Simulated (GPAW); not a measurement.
Computed O K edges (GPAW, LDA, excited-electron core hole (neutral cell), supercells with 6.3 to 7.7 Å between holes, Gaussian full width 0.9 eV up to 4 eV, rising linearly to 3.5 eV at 25 eV, without spin-orbit coupling) of these absorbers are given in random order:
A. BaBiO3 (R32): 2 Bi at 2.22 Å (linear, site symmetry 2)
B. BaBiO3 (Pm-3m): 2 Bi at 2.21 Å (linear, site symmetry 4/mmm)

Energy from 523.7 eV of photon energy (total-energy differences, less 8.8 eV, the free-atom term for the hole's spin); mean of 1 over the first 20 eV. In the free atom LDA prices this hole about 4 eV below PBE, which is itself good to a few eV.

| E (eV) | spectrum 1 | spectrum 2 |
| --- | --- | --- |
| -2.00 | 0.00 | 0.00 |
| -1.25 | 0.00 | 0.00 |
| -0.50 | 0.03 | 0.06 |
| 0.25 | 0.33 | 0.40 |
| 1.00 | 0.27 | 0.24 |
| 1.75 | 0.16 | 0.08 |
| 2.50 | 0.62 | 0.31 |
| 3.25 | 2.45 | 1.67 |
| 4.00 | 2.66 | 2.84 |
| 4.75 | 2.37 | 3.01 |
| 5.50 | 1.80 | 2.48 |
| 6.25 | 1.39 | 1.34 |
| 7.00 | 1.44 | 1.23 |
| 7.75 | 1.22 | 1.18 |
| 8.50 | 0.73 | 0.74 |
| 9.25 | 0.83 | 0.69 |
| 10.00 | 1.07 | 0.93 |
| 10.75 | 0.96 | 0.99 |
| 11.50 | 0.65 | 0.75 |
| 12.25 | 0.52 | 0.55 |
| 13.00 | 0.62 | 0.60 |
| 13.75 | 0.83 | 0.82 |
| 14.50 | 0.95 | 1.00 |
| 15.25 | 0.85 | 0.95 |
| 16.00 | 0.70 | 0.77 |
| 16.75 | 0.61 | 0.63 |
| 17.50 | 0.58 | 0.58 |
| 18.25 | 0.63 | 0.60 |
| 19.00 | 0.72 | 0.67 |
| 19.75 | 0.79 | 0.75 |
| 20.50 | 0.86 | 0.82 |
| 21.25 | 0.95 | 0.86 |
| 22.00 | 1.04 | 0.92 |
| 22.75 | 1.14 | 1.01 |
| 23.50 | 1.24 | 1.16 |
| 24.25 | 1.37 | 1.36 |
| 25.00 | 1.48 | 1.57 |
| 25.75 | 1.53 | 1.70 |
| 26.50 | 1.48 | 1.70 |
| 27.25 | 1.33 | 1.54 |
| 28.00 | 1.15 | 1.28 |
| 28.75 | 0.98 | 1.03 |
| 29.50 | 0.89 | 0.85 |
| 30.25 | 0.88 | 0.77 |
| 31.00 | 0.95 | 0.80 |
| 31.75 | 1.04 | 0.90 |

Q: Which spectrum belongs to which crystal?

Spectrum 1 is A (rising edge 526.2 eV, maxima 0.6 eV (0.42), 3.6 eV (2.77) and 7.2 eV (1.45) above its zero). Spectrum 2 is B (rising edge 526.6 eV, maxima 0.3 eV (0.41), 3.9 eV (2.85) and 4.9 eV (3.08) above its zero). After the best relative shift (up to 4 eV allowed) the shapes differ by 13 % r.m.s. (of the curve's own r.m.s. level). Between 0 and 20 eV on the axis shown, they part most near 5.2 eV, where BaBiO3 (Pm-3m) is higher by 0.9. The rising edges span 0.3 eV, lowest for BaBiO3 (R32). The computed edges of the forms differ. How much of a difference is left by the finite cells wasn't tested for these crystals.

 Lifetime broadening is put in by hand, and intensities beyond about 20 eV depend on it. Meshes are coarse enough for small ripples in BaBiO3 (R32). An odd electron count makes a spin-paired run metallic (right for a metal, not for a magnetic or distorted insulator) in BaBiO3 (R32) and BaBiO3 (Pm-3m). No gap over 0.35 eV is found on the unit cell's mesh (right for a metal, a fault of the functional for a small-gap or correlated insulator) in BaBiO3 (R32) and BaBiO3 (Pm-3m). Some cells keep the holes under 6.5 Å apart, so shapes are probably not fully converged. The structures are entries of the Materials Project (computed), used as given.

Measured cost of this study's runs, whether or not they are used above (GPAW, LDA, BaBiO3, cutoff 500 eV), on shared hosts:

| run | atoms | k-mesh | spectrum's k-mesh | empty bands | core hole | hardware | wall time |
| --- | --- | --- | --- | --- | --- | --- | --- |
| SCF | 5 | 6×6×6 | – | – | – | 4 MPI ranks of Arm Neoverse V2 | 13 s |
| SCF | 20 | 4×4×4 | – | – | – | 4 MPI ranks of Arm Neoverse V2 | 2.1 min |
| core-level spectrum | 20 | 4×4×4 | 5×5×5 | 209 | XCH | 4 MPI ranks of Arm Neoverse V2 | 12 min |
| SCF | 20 | 3×3×3 | – | – | – | 4 MPI ranks of Arm Neoverse V2 | 49 s |
| SCF | 5 | 6×6×6 | – | – | – | 4 MPI ranks of Intel Xeon Platinum 8488C (Sapphire Rapids) | 23 s |
| SCF | 10 | 3×3×3 | – | – | – | 4 MPI ranks of Intel Xeon Platinum 8488C (Sapphire Rapids) | 22 s |
| core-level spectrum | 10 | 3×3×3 | 4×4×4 | 107 | XCH | 4 MPI ranks of Intel Xeon Platinum 8488C (Sapphire Rapids) | 1.8 min |

[Hosts, paths, dates, database ids (printed as entryN), source tags and the programs' standing remarks are cut or masked in the printed files.]
